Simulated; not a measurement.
# Charge state −1 of H_i (antibonding, by C) in C (Fd-3m), part 2 of 2

Aim: the structure, spin and electronic states of H_i (antibonding, by C) in C (Fd-3m) with charge −1. The model is a cell of 128 host atoms with 1 H put in.

Plane-wave PAW DFT, PBEsol; relaxation and single points of a defect supercell at fixed charge in a uniform background.

So far: The starting structure; Relaxing the atoms, PBEsol.

**3. Single point on the relaxed structure**

Level of this step: plane-wave PAW DFT, PBEsol; single point of a charged defect supercell on the structure relaxed with PBEsol; PAW set soft_1.

The relaxed structure is kept and the sampling changed to a 2×2×2 shifted mesh. This run also reports how far each state near the gap is spread.

The sampling is now a 2×2×2 shifted mesh.

File qm1.point/input.yaml:

```yaml
crystal:
  checkpoint: "../qm1.relax.run"
  host: checkpoint
total_charge: -1
basis:
  ecutwfc: 420
  xc_grid: 2
hamiltonian:
  xc: pbesol
  pseudopotentials: { kind: paw, paw: { folder: soft_1 }, xc_functional: pbe }
kpoints:
  mp_grid: { grid: [2, 2, 2], shift: [0.5, 0.5, 0.5] }
scf:
  occupations: { method: fermi_dirac, width: 0.01 }
  max_iter: 80
output:
  forces: true
  eigenvalues: true
  charged_corrections:
    epsilon: 5.87
    static_epsilon: 5.87
    defect_position: [0.633796, 0.455401, 0.455401]
  eigenstates: { localisation: true }
  populations: true
  band_densities: [{ bands: [v1, v1] }, { bands: [c1, c1] }]
  write_density: true
  write_potential: true
  volumetric_format: npy
checkpoint:
  read: "../qm1.relax.run"
  write: "../qm1.point.run"
  compress: false
  write_wavefunctions: false
  write_every: 100000
```

Run with:

```sh
> dft run input.yaml --threads 4 --pin off --max-ram 7536MiB --backend cpu --events-out ev --progress --plain --runs-dir out
```

Numbers of over 12 decimals in the logs are rounded to 6 here.

The program printed:

```text
[...]
crystal.checkpoint: the structure is that of <dir>, a `relax` run, at its step 11: its result, under pbesol at a charge of -1 e; 129 atoms read, 0 with a starting moment; crystal.structure_sha256 for this input is
[...]
Crystal: 129 atoms, lattice volume = 686.268 Å³
Basis set: ecut = 420 eV, 13443 PW (Γ), exchange–correlation on 144×144×144 points (8 copies of the dense FFT grid, shifted against one another)
Bands: 386, of which v1, the nominal top of the filled ones, is band 257 counted from 1 (256 counted from 0)
Symmetry: 1 space group operations
[...]
k-points: 4 of 8 (time reversal used)
[...]
SCF iter   6: F=-31563.233916 eV  HF=-31563.233916 eV  |F-HF|=5.92e-9  |Δ(HF+E_count)|=   1.86e-8  Δρ=1.80e-6  dr2=1.70e-8  ethr=1.95e-11  ⟨swp⟩=16.0  Hψ=10122  notcnv=0
SCF 1 converged in 6 iterations: F = -31563.233916 eV  dr2 = 1.70e-8
[...]
SCF converged after 6 iterations
Free energy (F): -31563.233916 eV
[...]
Internal energy: -31563.233916 eV  (E = F + TS)
E sigma→0 (E₀):  -31563.233916 eV
Fermi energy:    17.996416 eV
[...]
--- Forces (eV/Å), atoms counted from 1 ---
  atom   1  C      0.04327716     0.03098602     0.03263052
  atom   2  C     -0.02582530    -0.03921311    -0.03927883
  [... 75 atoms left out ...]
  atom  78  C     -0.06455273    -0.10118173    -0.22033159
  [... 5 atoms left out ...]
  atom  84  C     -0.06627266    -0.22410482    -0.10411190
  atom  85  C     -0.12791596     0.27656430     0.27288416
  atom  86  C      0.05934583    -0.00623003    -0.01191274
  [... 21 atoms left out ...]
  atom 108  C     -0.11994838    -0.06105743    -0.06328235
  atom 109  C     -0.12556661     0.20809972    -0.17875672
  [... 5 atoms left out ...]
  atom 115  C     -0.12544225    -0.17688470     0.20976952
  atom 116  C      0.00574692    -0.00361345    -0.01445093
  atom 117  C      0.05590155     0.05195333     0.05200333
  [... 11 atoms left out ...]
  atom 129  H      0.20470697    -0.01984135    -0.01476246
  max |Σ_I F_I| component: 2.81e-5 eV/Å
--- Charged-cell corrections in eV (Makov–Payne, q = -1.000 e, ε = 5.870) ---
[...]
E_corr1          = +0.401629  (monopole, q²α_M/2εL)
[...]
--- Band table (eV) ---
[...]
[... further k-points left out ...]
--- Löwdin populations: 129 sites ---
  site symbol       q [e]
     0      C      3.9922
     1      C      3.9928
  [... 75 atoms left out ...]
    77      C      4.0040
  [... 5 atoms left out ...]
    83      C      4.0039
    84      C      4.0743
    85      C      4.0034
  [... 21 atoms left out ...]
   107      C      3.9994
   108      C      3.9999
  [... 5 atoms left out ...]
   114      C      3.9999
   115      C      3.9993
   116      C      3.9988
  [... 11 atoms left out ...]
   128      H      0.8928
  spilling = 0.003361 (of n_electrons = 514.000000)
--- Band densities, each state counted as filled ---
  window                                       electrons  max residual (eV)  cut levels
  bands: [v1, v1]                               2.000000             2.2e-9           0
  bands: [c1, c1]                               2.000000             1.5e-4           0
```

Wall time 2.4 min (4 threads of Arm Neoverse V1, shared host); peak memory 4.6 GiB; 8.9 min of CPU time.

Under PBEsol at a 2×2×2 shifted mesh the largest force component on this structure is 0.28 eV/Å, so it isn't at rest in these settings.

From eigenstates.tsv, first k-point; energies on the run's zero. The participation number counts the atoms that a state is spread over, of 129; bands count from 0.

| spin | band | energy (eV) | occupation | participation | largest share on | share |
| --- | --- | --- | --- | --- | --- | --- |
| both | 251 | 13.045 | 2.00 | 127.6 | C53 | 0.01 |
| both | 252 | 13.288 | 2.00 | 75.0 | C85 | 0.06 |
| both | 253 | 13.624 | 2.00 | 123.3 | C85 | 0.02 |
| both | 254 | 14.124 | 2.00 | 127.7 | C55 | 0.01 |
| both | 255 | 14.291 | 2.00 | 86.5 | C85 | 0.04 |
| both | 256 | 16.992 | 2.00 | 9.5 | C54 | 0.26 |
| both | 257 | 18.982 | 0.00 | 119.8 | C65 | 0.01 |
| both | 258 | 18.997 | 0.00 | 121.9 | C96 | 0.01 |
| both | 259 | 19.003 | 0.00 | 117.9 | C127 | 0.01 |
| both | 260 | 19.039 | 0.00 | 121.1 | C44 | 0.01 |
| both | 261 | 19.057 | 0.00 | 118.8 | C68 | 0.01 |

Under PBEsol at the first k-point of a 2×2×2 shifted mesh, the highest filled state is spread over 9 of 129 atoms, and the lowest empty one, 1.99 eV above it, is spread over 120 of 129 atoms.

Valence electrons by atom (Löwdin), nearest atoms first, with the excess over far atoms of the same element, which can also hold differences between inequivalent host sites (the log counts sites from 0):

| atom | distance from the centre (Å) | electrons | excess |
| --- | --- | --- | --- |
| H129 | 0.32 | 0.893 | - |
| C85 | 0.81 | 4.074 | 0.082 |
| C84 | 1.58 | 4.004 | 0.011 |
| C86 | 1.59 | 4.003 | 0.011 |
| C78 | 1.59 | 4.004 | 0.011 |
| C115 | 1.74 | 4.000 | 0.007 |
| C117 | 1.75 | 3.999 | 0.006 |
| C109 | 1.75 | 4.000 | 0.007 |

Smooth density of the highest filled band in the ac plane at fractional y = 0.455, through the centre, with atoms of C and H within 0.45 Å of it.

Ten steps, logarithmic in the rise over the least value, from '_' (0.00 Å⁻³) to '@' (0.61 Å⁻³), each cell a mean:
```
....____________________________________________________
________________________________________________________
______....______________________________________________
______..::..______..____________________________________
______......______....__________________________________
________________________________________________________
________________________________________________________
____________..____::::..________________________________
____________..__..--==--____::::::..____________________
______....______..==++==....----::::......______________
..____..::..______--====::::==--....____......__________
________......____..::--..::==--==**++==....::..________
______________________..__..==--**%%@@%%++::..::..______
____________________________------##@@@@##==__....______
__________________..________..--::::**####++..__________
______________________________..::....--==--..__________
________________________________......________..________
______________________________________......::::..______
________________________________________....::....______
________________________________________________________
________________________________________________________
________________________________________________________
________________________________________________________
________________________________________________________
```
Columns run along a (9.9 Å), rows up along c (9.9 Å). Atoms in or near the plane, at fractional coordinates: C at (0.00, 0.00), C at (0.00, 0.25), C at (0.00, 0.50), C at (0.00, 0.75), C at (0.25, 0.00), C at (0.25, 0.25), C at (0.25, 0.50), C at (0.25, 0.75), C at (0.50, 0.00), C at (0.50, 0.25), C at (0.53, 0.49), C at (0.50, 0.75), C at (0.75, 0.00), C at (0.75, 0.25) and more.

Smooth density of the lowest empty band in the ac plane at fractional y = 0.455, through the centre, with atoms of C and H within 0.45 Å of it.

Ten steps, logarithmic in the rise over the least value, from '0' (0.01 × 1e-2 Å⁻³) to '9' (1.10 × 1e-2 Å⁻³), each cell a mean:
```
7777777767777777777787777778
6556667655677765677776567777
6533566666666655677775346777
7543356666654445777775235788
8755456776544456666887335789
9877667887545787645899766789
9888777887655688765799877789
8778877766544567766677778888
7667777765322356777654678888
7445677765322467787765578998
8413467864324688777887667789
8654456776413688754689754579
8876666777642477652368864468
7777666666654356642025665556
5677766667655445654444566666
7677666656665665666787677778
9766567644554677667899876789
9655678755555578766789875689
8546788756776656665566653568
6446777745777653556543332466
5556677656777654566664344566
7666567667766654677887556788
8877556666654564467898767789
8887667777666766666888877789
```
Columns run along a (9.9 Å), rows up along c (9.9 Å). Atoms in or near the plane, at fractional coordinates: C at (0.00, 0.00), C at (0.00, 0.25), C at (0.00, 0.50), C at (0.00, 0.75), C at (0.25, 0.00), C at (0.25, 0.25), C at (0.25, 0.50), C at (0.25, 0.75), C at (0.50, 0.00), C at (0.50, 0.25), C at (0.53, 0.49), C at (0.50, 0.75), C at (0.75, 0.00), C at (0.75, 0.25) and more.

Electrostatic potential energy in the ac plane at fractional y = 0.455, through the centre, with atoms of C and H within 0.45 Å of it. With pseudopotentials it is smooth inside the atoms' cores, unlike the true potential.

Ten even steps from '0' (-31 eV) to '9' (15 eV), each cell a mean:
```
4369998436999843699984369998
9889999988999998899999889999
9999999999999999999999999999
8999987899998789989878988987
2689973268997326899732589973
0169983017998301699830179983
4369998436999843699984369998
9889999988999998899999889999
9999999999999999999999999999
8999987899999989999878999987
2689973269999734799732589973
0169983017999710279840169983
4369998536999951145785369998
9889999988999997674389889999
9999999999999999998789999999
8998987899998789999888999987
2689973258997326899743689973
0169983017998301799840179984
4369998436999843699974269998
9889999988999998899998889999
9999999999999999999999999999
8998987898898789889878999987
2689973258997326899732589973
0169983017998301699830179983
```
Columns run along a (9.9 Å; values clipped at the 3rd and 97th percentile), rows up along c (9.9 Å). Atoms in or near the plane, at fractional coordinates: C at (0.00, 0.00), C at (0.00, 0.25), C at (0.00, 0.50), C at (0.00, 0.75), C at (0.25, 0.00), C at (0.25, 0.25), C at (0.25, 0.50), C at (0.25, 0.75), C at (0.50, 0.00), C at (0.50, 0.25), C at (0.53, 0.49), C at (0.50, 0.75), C at (0.75, 0.00), C at (0.75, 0.25) and more.

From the caveats of place-levels on the PBEsol run of this state at a 2×2×2 shifted mesh, each cut to its opening words:

- charge −1: it parts from the run at its places by a charge that spreads by about 1.9 Å along one vector (1.4 Å or more is wide), by its potential at epsilon 5.87, taken [...]

**4. Summary of results**

| Property | Result |
| --- | --- |
| charge | −1 |
| total moment | none, the run has no spin polarisation |
| energy gained in the first finished relaxation of this state as set up | 9.45 eV, from the start as set up |
| largest displacement from the places given at the start | 0.32 Å |
| neighbours of H129 | C 1.13, C 1.59, C 1.59, C 1.61, C 1.72, C 1.72, C 1.74 Å |
| highest filled state at the first k-point | spread over 9 of 129 atoms |
| lowest empty state at the first k-point | 1.99 eV above it, spread over 120 of 129 atoms |

What this shows: At charge −1 the cell relaxes by 9.45 eV from its start (a figure that depends in part on that start) in its first finished relaxation; after the last one (PBEsol) atoms stand up to 0.32 Å from the places given at the start; at the first k-point the highest filled state is spread over 9 of 129 atoms and the lowest empty one lies 1.99 eV above it. place-levels (PBEsol) holds charge −1 at 0 μB, and puts (0/−1) at 3.51 eV above the valence top, with a gap of 4.11 eV. The energy fell by 9.449 eV from the randomly displaced start; against the sites as typed, H129 ends farthest off, by 0.32 Å, once the mean shift is taken out. Against a neutral run at the same places, place-levels reads the difference in charge as wide (1.92 Å where it is widest against the cell, wide from 1.40 Å); the carrier so read can be that of either run. Keep in mind: PBEsol makes the gap too small and tends to spread out bound carriers; force components of up to 0.28 eV/Å remain in a run at the final settings.

[Logs are printed without paths, hosts, clocks, repeated set-up lines and the standing remarks that a program may print on its own settings, such as how far it seeks lower states.]

[Hosts, paths, dates, database ids (printed as entryN), source tags and the programs' standing remarks are cut or masked in the printed files.]

[A defect's name tells the site on which it was built; relaxed atoms can leave that site.]

[For some hosts the program warned that the k-mesh of the response run may be too coarse for force constants and the static dielectric constant; such warnings are not shown here.]
